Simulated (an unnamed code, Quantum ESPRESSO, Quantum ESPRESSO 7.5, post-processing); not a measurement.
# Charging Cr(100), 5 layers

Wanted: the capacitance of Cr(100), 5 layers by the effective screening medium.

Program: Quantum ESPRESSO 7.5. Level of theory: plane-wave DFT, PBE, GBRV ultrasoft pseudopotentials (geometry by the unnamed code with PAW datasets; geometry under PBE). Results are calculated unless marked as measured.

Experimental background.

For Cr (polycrystalline sample, no single face), “Anisotropic work function of elemental crystals” (2019, arxiv:1902.07811) quotes earlier work: work function, loosely compared (polycrystalline sample, no single face) 4.5 eV.

This is a report of a sequence of runs, with most program output left out.

## (1) The structure

The cell holds 5 atoms: 5 Cr. Cell: a = 2.880 Å, b = 2.880 Å, c = 20.760 Å, α = 90.0°, β = 90.0°, γ = 90.0°. It derives from Cr. Vacuum lies along c.

## (2) Geometry from the unnamed code

A relaxation in the unnamed code fixes the structure of this slab for the runs on it.

Contents of input.yaml:

```yaml
crystal:
  lattice:
    - [2.88, 0.0, 0.0]
    - [0.0, 2.88, 0.0]
    - [0.0, 0.0, 20.76]
  atoms:
    - { symbol: Cr, position: [0.0, 0.0, 0.3612716763], spin: 2.0 }
    - { symbol: Cr, position: [0.5, 0.5, 0.4306358382], spin: -2.0 }
    - { symbol: Cr, position: [0.0, 0.0, 0.5], spin: 2.0 }
    - { symbol: Cr, position: [0.5, 0.5, 0.5693641618], spin: -2.0 }
    - { symbol: Cr, position: [0.0, 0.0, 0.6387283237], spin: 2.0 }
magnetization:
  spin_polarized: true
kpoints:
  mp_grid: { grid: [8, 8, 1] }
hamiltonian:
  xc: pbe
scf:
  occupations: { method: fermi_dirac, width: 0.1 }
  convergence: { dr2_threshold: 1.0e-08 }
efield:
  axis: 3
  dipole_correction: true
  ramp_position: 0.97
  ramp_width: 0.04
relax:
  f_tol: 0.01
  constraints: [{ sites: [0, 1, 2] }]
output:
  write_potential: true
  write_density: true
  volumetric_format: npy
```

Run with:

```sh
dft run input.yaml --threads 4 --pin off --max-ram 8192MiB --backend cpu --events-out ev --progress --plain --runs-dir out
```

Elapsed: 34 s, on 4 threads of Arm Neoverse V2, shared host; peak memory 0.58 GiB; 2.2 min of CPU time.

Relaxation path:

| step | energy less that of the first step (eV) | largest force component (eV/Å) |
| --- | --- | --- |
| 1 | 0.0000 | 0.5111 |
| 2 | -0.0149 | 0.3254 |
| 3 | -0.0219 | 0.0662 |
| 4 | -0.0221 | 0.0256 |
| 5 | -0.0222 | 0.0005 |

Forces are held to the 8 operations that the run works with; a distortion that breaks them can't arise in this run.

The atoms that moved most (Å):

| atom | dx | dy | dz | length |
| --- | --- | --- | --- | --- |
| Cr5 | 0.000 | 0.000 | -0.058 | 0.058 |
| Cr4 | 0.000 | 0.000 | 0.036 | 0.036 |

Final coordinates:

```xyz
5
Lattice="2.8800 0.0000 0.0000 0.0000 2.8800 0.0000 0.0000 0.0000 20.7600" Properties=species:S:1:pos:R:3
Cr    0.0000    0.0000    7.5000
Cr    1.4400    1.4400    8.9400
Cr    0.0000    0.0000   10.3800
Cr    1.4400    1.4400   11.8556
Cr    0.0000    0.0000   13.2024
```

The relaxation lowers the energy by 4 meV an atom. Held were the atoms numbered 1, 2 and 3; the forces quoted are those on the free ones.

Read from the output:

| Property | Result |
| --- | --- |
| free energy | -16885.5491 eV |
| energy at zero smearing | -16885.4916 eV |
| smearing term TS | 0.1150 eV |
| Fermi energy | 4.235 eV |
| magnetization | 3.996 μB |
| absolute magnetization | 10.52 μB |
| site moments | 2.607, -1.543, 1.293, -1.440, 2.395 μB |
| symmetry operations | 8 |
| work function of the upper face | 3.699 eV |
| work function of the lower face | 3.692 eV |
| dipole along the normal | -3.35e-4 e·Å |

## (3) SCF with pw.x: charge -0.0249 e

ESM with bc3 puts vacuum below and a metal electrode at the cell's upper end, z = c/2, which holds the counter charge and sets the zero of potential. tot_charge counts missing electrons, so a negative value adds electrons. The energies and forces that the log prints for charged cells are not used here.

Level of this step: plane-wave DFT, PBE, GBRV ultrasoft pseudopotentials (Quantum ESPRESSO 7.5).

Contents of q0.in:

```
&control
  prefix = 'q0'
  outdir = './out'
  pseudo_dir = './pseudo'
  calculation = 'scf'
  tprnfor = .true.
/
&system
  ibrav = 0
  nat = 5
  ntyp = 2
  ecutwfc = 40
  ecutrho = 200
  occupations = 'smearing'
  smearing = 'mv'
  degauss = 0.02
  assume_isolated = 'esm'
  esm_bc = 'bc3'
  tot_charge = -0.0249
  nspin = 2
  starting_magnetization(1) = 0.33
  starting_magnetization(2) = -0.33
/
&electrons
  conv_thr = 1e-08
  mixing_beta = 0.4
  electron_maxstep = 120
  mixing_mode = 'local-TF'
/
ATOMIC_SPECIES
  Cr  51.9961  cr_pbe_v1.5.uspp.F.UPF
  Cr2 51.9961  cr_pbe_v1.5.uspp.F.UPF
CELL_PARAMETERS angstrom
  2.88000000000000 0.00000000000000 0.00000000000000
  0.00000000000000 2.88000000000000 0.00000000000000
  0.00000000000000 0.00000000000000 20.76000000000000
ATOMIC_POSITIONS crystal
  Cr  0.000000000000 0.000000000000 -0.016916359683
  Cr2 0.500000000000 0.500000000000 0.052447802217
  Cr  0.000000000000 0.000000000000 0.121811964017
  Cr2 0.500000000000 0.500000000000 0.192892347642
  Cr  -0.000000000000 0.000000000000 0.257764143883
K_POINTS automatic
  8 8 1 0 0 0
```

Run with:

```sh
OMP_NUM_THREADS=1 mpirun -n 4 pw.x -nk 4 -in q0.in > q0.out
```

Numbers from this step:

| Quantity | Value |
| --- | --- |
| Fermi energy | -2.053 eV |
| magnetization | 4.12 μB |
| absolute magnetization | 11.06 μB |
| site moments | 2.647, -1.625, 1.411, -1.535, 2.477 μB |
| slope of the potential below | -0.003876 eV/Å |
| vacuum line at the lower end of the cell, over the Fermi level | 3.712 eV |
| slope of the potential above | -0.5341 eV/Å |
| vacuum line at the upper end of the cell, over the Fermi level | 2.054 eV |

The potential energy, planar mean oscillates, so the rows of the table below give means over windows of 1.5 Å about each position, cut where the curve ends. Its maxima inside the range that stand out by 2 % of the span (Å: eV): 0.3: -6.97, 1.9: -7.12, 3.2: -6.56, 4.7: -8.80, 7.7: 3.22. Its minima: -0.3: -18.1, 1.0: -18.4, 2.5: -18.4, 4.0: -18.6, 5.3: -18.2.

Electrostatic potential energy of an electron; zero at the Fermi level. The potential energy, planar mean by z; means over each step:

z (Å), potential energy, planar mean (eV) and a bar from the least value:
```
    -9.63        3.7 ##############################
    -8.13        3.7 ##############################
    -6.63        3.7 ##############################
    -5.13        3.7 ##############################
    -3.63        3.6 ##############################
    -2.13        2.7 ############################
    -0.63      -10.2 ####
     0.87      -12.6 
     2.37      -12.5 
     3.87      -12.6 
     5.37      -11.9 #
     6.87        2.0 ###########################
     8.37        3.0 #############################
     9.87        2.4 ############################
```

The run needed 42 iterations to bring the estimated error under 1e-08 Ry. The cell keeps a moment of 4.1 μB; the absolute moment is much larger, so some atoms point against the others, which may be a metastable state.

Inside the slab this potential holds the local part of the pseudopotentials, which can be repulsive at the nuclei; only its value in the vacuum has a meaning of its own.

Gauss's law asks for a slope of 180.95 q/A = -0.543 eV/Å in the gap; the run gives -0.534.

## (4) SCF with pw.x: charge -0.0124 e

The charge is stepped; where the run before has converged, its density is the start.

q1.in, as its differences from the input of step 3:

```diff
@@ -1,3 +1,3 @@
 &control
-  prefix = 'q0'
+  prefix = 'q1'
   outdir = './out'
@@ -18,3 +18,3 @@
   esm_bc = 'bc3'
-  tot_charge = -0.0249
+  tot_charge = -0.0124
   nspin = 2
@@ -28,2 +28,3 @@
   mixing_mode = 'local-TF'
+  startingpot = 'file'
 /
```

Run with:

```sh
cp -r out/q0.save out/q1.save
OMP_NUM_THREADS=1 mpirun -n 4 pw.x -nk 4 -in q1.in > q1.out
```

Numbers from this step:

```
Fermi energy                                                   : -2.856 eV
magnetization                                                  : 4.1 μB
absolute magnetization                                         : 11.05 μB
site moments                                                   : 2.647, -1.625, 1.409, -1.536, 2.474 μB
vacuum line at the lower end of the cell, over the Fermi level : 3.700 eV
slope of the potential above                                   : -0.2642 eV/Å
vacuum line at the upper end of the cell, over the Fermi level : 2.857 eV
```

The electrode's potential over the Fermi level goes from 2.054 to 2.857 eV, the far face's from 3.712 to 3.700 eV.

## (5) SCF with pw.x

q2.in, as its differences from the input of step 4:

```diff
@@ -1,3 +1,3 @@
 &control
-  prefix = 'q1'
+  prefix = 'q2'
   outdir = './out'
@@ -18,3 +18,3 @@
   esm_bc = 'bc3'
-  tot_charge = -0.0124
+  tot_charge = 0.0
   nspin = 2
```

Run with:

```sh
cp -r out/q1.save out/q2.save
OMP_NUM_THREADS=1 mpirun -n 4 pw.x -nk 4 -in q2.in > q2.out
```

This step gave:

* Fermi energy: -3.685 eV
* magnetization: 4.09 μB
* absolute magnetization: 11.04 μB
* site moments: 2.646, -1.625, 1.407, -1.538, 2.472 μB
* vacuum line at the lower end of the cell, over the Fermi level: 3.689 eV
* slope of the potential above: 0.005027 eV/Å
* vacuum line at the upper end of the cell, over the Fermi level: 3.686 eV

The run needed 29 iterations to bring the estimated error under 1e-08 Ry. The cell keeps a moment of 4.1 μB; the absolute moment is much larger, so some atoms point against the others, which may be a metastable state.

The electrode's potential over the Fermi level goes from 2.857 to 3.686 eV, the far face's from 3.700 to 3.689 eV.

## (6) Self-consistent run: charge 0.0124 e

q3.in, as its differences from the input of step 5:

```diff
@@ -1,3 +1,3 @@
 &control
-  prefix = 'q2'
+  prefix = 'q3'
   outdir = './out'
@@ -18,3 +18,3 @@
   esm_bc = 'bc3'
-  tot_charge = 0.0
+  tot_charge = 0.0124
   nspin = 2
```

Run with:

```sh
cp -r out/q2.save out/q3.save
OMP_NUM_THREADS=1 mpirun -n 4 pw.x -nk 4 -in q3.in > q3.out
```

This step gave:

- Fermi energy: -4.540 eV
- magnetization: 4.08 μB
- absolute magnetization: 11.03 μB
- site moments: 2.646, -1.625, 1.406, -1.540, 2.470 μB
- vacuum line at the lower end of the cell, over the Fermi level: 3.680 eV
- slope of the potential above: 0.2751 eV/Å
- vacuum line at the upper end of the cell, over the Fermi level: 4.542 eV

The electrode's potential over the Fermi level goes from 3.686 to 4.542 eV, the far face's from 3.689 to 3.680 eV.

## (7) Ground state: charge 0.0249 e

q4.in, as its differences from the input of step 6:

```diff
@@ -1,3 +1,3 @@
 &control
-  prefix = 'q3'
+  prefix = 'q4'
   outdir = './out'
@@ -18,3 +18,3 @@
   esm_bc = 'bc3'
-  tot_charge = 0.0124
+  tot_charge = 0.0249
   nspin = 2
```

Run with:

```sh
cp -r out/q3.save out/q4.save
OMP_NUM_THREADS=1 mpirun -n 4 pw.x -nk 4 -in q4.in > q4.out
```

Numbers from this step:

* Fermi energy: -5.425 eV
* magnetization: 4.06 μB
* absolute magnetization: 11.02 μB
* site moments: 2.646, -1.625, 1.404, -1.541, 2.467 μB
* vacuum line at the lower end of the cell, over the Fermi level: 3.679 eV
* slope of the potential above: 0.5478 eV/Å
* vacuum line at the upper end of the cell, over the Fermi level: 5.427 eV

The electrode's potential over the Fermi level goes from 4.542 to 5.427 eV, the far face's from 3.680 to 3.679 eV.

## (8) Self-consistent run: charge 0.0498 e

q5.in, as its differences from the input of step 7:

```diff
@@ -1,3 +1,3 @@
 &control
-  prefix = 'q4'
+  prefix = 'q5'
   outdir = './out'
@@ -18,3 +18,3 @@
   esm_bc = 'bc3'
-  tot_charge = 0.0249
+  tot_charge = 0.0498
   nspin = 2
```

Run with:

```sh
cp -r out/q4.save out/q5.save
OMP_NUM_THREADS=1 mpirun -n 4 pw.x -nk 4 -in q5.in > q5.out
```

Numbers from this step:

| Property | Result |
| --- | --- |
| Fermi energy | -7.233 eV |
| magnetization | 4.04 μB |
| absolute magnetization | 11 μB |
| site moments | 2.644, -1.623, 1.401, -1.544, 2.460 μB |
| vacuum line at the lower end of the cell, over the Fermi level | 3.667 eV |
| slope of the potential above | 1.092 eV/Å |
| vacuum line at the upper end of the cell, over the Fermi level | 7.237 eV |

The electrode's potential over the Fermi level goes from 5.427 to 7.237 eV, the far face's from 3.679 to 3.667 eV.

Gauss's law asks for a slope of 180.95 q/A = 1.086 eV/Å in the gap; the run gives 1.092.

Each curve counts from the Fermi level of its own run.

The potential energy (potential at -0.0249 e) oscillates, so the rows of the table below give means over windows of 1.5 Å about each position, cut where the curve ends. Its maxima inside the range that stand out by 2 % of the span (Å: eV): 0.3: -6.97, 1.9: -7.12, 3.2: -6.56, 4.7: -8.80, 7.7: 3.22. Its minima: -0.3: -18.1, 1.0: -18.4, 2.5: -18.4, 4.0: -18.6, 5.3: -18.2.

The runs together. Table of potential energy by z; means over each step:

| z (Å) | potential at -0.0249 e (eV) | potential at -0.0124 e (eV) | potential at 0 e (eV) | potential at 0.0124 e (eV) | potential at 0.0249 e (eV) | potential at 0.0498 e (eV) |
| --- | --- | --- | --- | --- | --- | --- |
| -9.63 | 3.71 | 3.70 | 3.69 | 3.68 | 3.68 | 3.67 |
| -8.13 | 3.71 | 3.70 | 3.69 | 3.68 | 3.68 | 3.67 |
| -6.63 | 3.70 | 3.69 | 3.68 | 3.68 | 3.68 | 3.67 |
| -5.13 | 3.69 | 3.69 | 3.68 | 3.67 | 3.67 | 3.66 |
| -3.63 | 3.65 | 3.64 | 3.64 | 3.63 | 3.63 | 3.62 |
| -2.13 | 2.71 | 2.71 | 2.71 | 2.70 | 2.70 | 2.69 |
| -0.63 | -10.2 | -10.2 | -10.2 | -10.2 | -10.2 | -10.2 |
| 0.87 | -12.6 | -12.6 | -12.6 | -12.6 | -12.6 | -12.6 |
| 2.37 | -12.5 | -12.5 | -12.5 | -12.5 | -12.5 | -12.5 |
| 3.87 | -12.6 | -12.6 | -12.6 | -12.6 | -12.6 | -12.6 |
| 5.37 | -11.9 | -11.9 | -11.9 | -11.9 | -11.9 | -11.9 |
| 6.87 | 1.96 | 1.98 | 2.01 | 2.05 | 2.10 | 2.20 |
| 8.37 | 3.03 | 3.31 | 3.62 | 3.94 | 4.29 | 5.02 |
| 9.87 | 2.42 | 3.04 | 3.68 | 4.35 | 5.05 | 6.48 |

## (9) Potential against charge, and the capacitance

This step gave:

```
mean capacitance (straight-line fit) : 2.778 μF/cm²
effective gap ε₀/C                   : 3.187 Å
```

The electrode's potential less the Fermi level by charge of the slab:

| charge of the slab (1e13 e/cm²) | electrode's potential less the Fermi level (eV) |
| --- | --- |
| -3.00 | 2.05 |
| -1.49 | 2.86 |
| 0.00 | 3.69 |
| 1.49 | 4.54 |
| 3.00 | 5.43 |
| 6.00 | 7.24 |

Differential capacitance against charge of the slab:

| charge of the slab (1e13 e/cm²) | differential capacitance (μF/cm²) |
| --- | --- |
| -2.25 | 3.01 |
| -0.75 | 2.89 |
| 0.75 | 2.80 |
| 2.25 | 2.73 |
| 4.50 | 2.66 |

## (10) Self-consistent run: constant Fermi level -3.0 eV

GC-SCF turns the question round: the Fermi level is set (gcscf_mu, against the electrode) and the charge is found.

mu0.in, as its differences from the input of step 8:

```diff
@@ -1,3 +1,3 @@
 &control
-  prefix = 'q5'
+  prefix = 'mu0'
   outdir = './out'
@@ -18,3 +18,4 @@
   esm_bc = 'bc3'
-  tot_charge = 0.0498
+  lgcscf = .true.
+  gcscf_mu = -3.0
   nspin = 2
@@ -22,9 +23,12 @@
   starting_magnetization(2) = -0.33
+  gcscf_conv_thr = 0.001
 /
 &electrons
-  conv_thr = 1e-08
-  mixing_beta = 0.4
-  electron_maxstep = 120
-  mixing_mode = 'local-TF'
-  startingpot = 'file'
+  conv_thr = 1e-09
+  mixing_beta = 0.2
+  electron_maxstep = 160
+  mixing_mode = 'TF'
+  diagonalization = 'rmm-davidson'
+  diago_rmm_conv = .false.
+  diago_full_acc = .true.
 /
```

Run with:

```sh
OMP_NUM_THREADS=1 mpirun -n 4 pw.x -nk 4 -in mu0.in > mu0.out
```

Read from the output:

```
Fermi energy                                                   : -3.000 eV
magnetization                                                  : 4.1 μB
absolute magnetization                                         : 11.05 μB
charge found by GC-SCF                                         : -0.01020 e
site moments                                                   : 2.647, -1.625, 1.408, -1.537, 2.474 μB
vacuum line at the lower end of the cell, over the Fermi level : 3.694 eV
slope of the potential above                                   : -0.2165 eV/Å
vacuum line at the upper end of the cell, over the Fermi level : 3.001 eV
```

The potential energy, planar mean oscillates, so the rows of the table below give means over windows of 1.5 Å about each position, cut where the curve ends. Its maxima inside the range that stand out by 2 % of the span (Å: eV): 0.3: -6.97, 1.9: -7.12, 3.2: -6.56, 4.7: -8.80. Its minima: -0.3: -18.1, 1.0: -18.4, 2.5: -18.4, 4.0: -18.6, 5.3: -18.2.

Electrostatic potential energy of an electron; zero at the Fermi level. Table of potential energy, planar mean by z; means over each step:

| z (Å) | potential energy, planar mean (eV) |
| --- | --- |
| -9.63 | 3.69 |
| -8.13 | 3.69 |
| -6.63 | 3.69 |
| -5.13 | 3.68 |
| -3.63 | 3.64 |
| -2.13 | 2.71 |
| -0.63 | -10.2 |
| 0.87 | -12.6 |
| 2.37 | -12.5 |
| 3.87 | -12.6 |
| 5.37 | -11.9 |
| 6.87 | 1.99 |
| 8.37 | 3.37 |
| 9.87 | 3.15 |

Gauss's law asks for a slope of 180.95 q/A = -0.223 eV/Å in the gap; the run gives -0.217.

## (11) Self-consistent run: constant Fermi level -4.5 eV

mu1.in, as its differences from the input of step 10:

```diff
@@ -1,3 +1,3 @@
 &control
-  prefix = 'mu0'
+  prefix = 'mu1'
   outdir = './out'
@@ -19,3 +19,3 @@
   lgcscf = .true.
-  gcscf_mu = -3.0
+  gcscf_mu = -4.5
   nspin = 2
```

Run with:

```sh
OMP_NUM_THREADS=1 mpirun -n 4 pw.x -nk 4 -in mu1.in > mu1.out
```

The run ended with an error.

(Part 1 of 2 ends here.)

[Logs are printed without paths, hosts, clocks, repeated set-up lines and the standing remarks that a program may print on its own settings, such as how far it seeks lower states.]

[Hosts, paths, dates, database ids (printed as entryN), source tags and the programs' standing remarks are cut or masked in the printed files.]

[Maps of the electrostatic potential energy from the unnamed code leave out the sawtooth potential of an applied field or a dipole correction, so their vacuum need not be flat; planar profiles and work functions include it.]
